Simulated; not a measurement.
Computed results, one entry a study.

```cif
data_gei2
_symmetry_space_group_name_H-M 'P 1'
_symmetry_Int_Tables_number 1
_cell_length_a 4.0474
_cell_length_b 4.0474
_cell_length_c 18.3950
_cell_angle_alpha 90.000
_cell_angle_beta 90.000
_cell_angle_gamma 120.000
_cell_volume 260.97
loop_
_atom_site_label
_atom_site_type_symbol
_atom_site_fract_x
_atom_site_fract_y
_atom_site_fract_z
_atom_site_occupancy
I1 I 0.33333 0.66667 0.59730 1
Ge2 Ge 0.00000 0.00000 0.50000 1
I3 I 0.66667 0.33333 0.40270 1
_calc_subject 'Bands by layer and vacuum level of monolayer T-GeI2, strain -2 %'
_calc_method 'DFT, PBEsol, plane-wave PAW, scalar-relativistic; PAW set soft_1'
_calc_program 'unnamed code'
_calc_settings_of_one_run 'cutoff 420 eV, 6×6×1 k-mesh, Fermi-Dirac occupations, smearing width 0.02 eV, photon energies (21.2, 40.8, 1486.7, 9251.7) eV, gaussian fwhm 0.1 eV, lorentzian fwhm at zero 0.2 eV, lorentzian slope 0.03 eV per eV, sample temperature 300 K, light unpolarised, analyser angle 90 deg from the beam (unpolarised) or the polarisation (linear), emission gaussian fwhm 0.5 eV, DOS method Gaussian, spectral half width 0.15 eV, supercell matrix ([1, 0, 0], [0, 1, 0], [0, 0, 1]), primitive lattice ([4.0474, 0.0, 0.0], [-2.0237, 3.505151, 0.0], [0.0, 0.0, 18.395]) Å, paw, PAW set soft 1'
_calc_cost '2 runs, 7.4 s in all on 4 threads of Arm Neoverse V2, shared host (the runs of this entry)'
_calc_notes 'The program’s warnings: xc potential rough in thin density. At 1486.7 eV the valence spectrum has its highest listed peaks within 13 eV at 0.8 eV (I 5p), 1.2 eV (I 5p), 1.8 eV (I 5p), 3.1 eV (I 5p) and 12.2 eV (I 5s), and the deeper Ge 3d line at 24.3 eV is higher still (without the spin–orbit splitting that a measurement shows). Spin–orbit coupling is left out, which matters for the heavy atoms here. The affinity uses the Kohn–Sham gap, which is too small, so the true affinity is lower and the true ionisation potential usually higher.'
_calc_ionisation_potential '5.44 eV'
_calc_electron_affinity_kohn_sham '3.27 eV'
```

[Logs are printed without paths, hosts, clocks, repeated set-up lines and the standing remarks that a program may print on its own settings, such as how far it seeks lower states.]

[Hosts, paths, dates, database ids (printed as entryN), source tags and the programs' standing remarks are cut or masked in the printed files.]

[Maps of the electrostatic potential energy from the program leave out the sawtooth potential of an applied field or a dipole correction, so their vacuum need not be flat; work functions include it.]
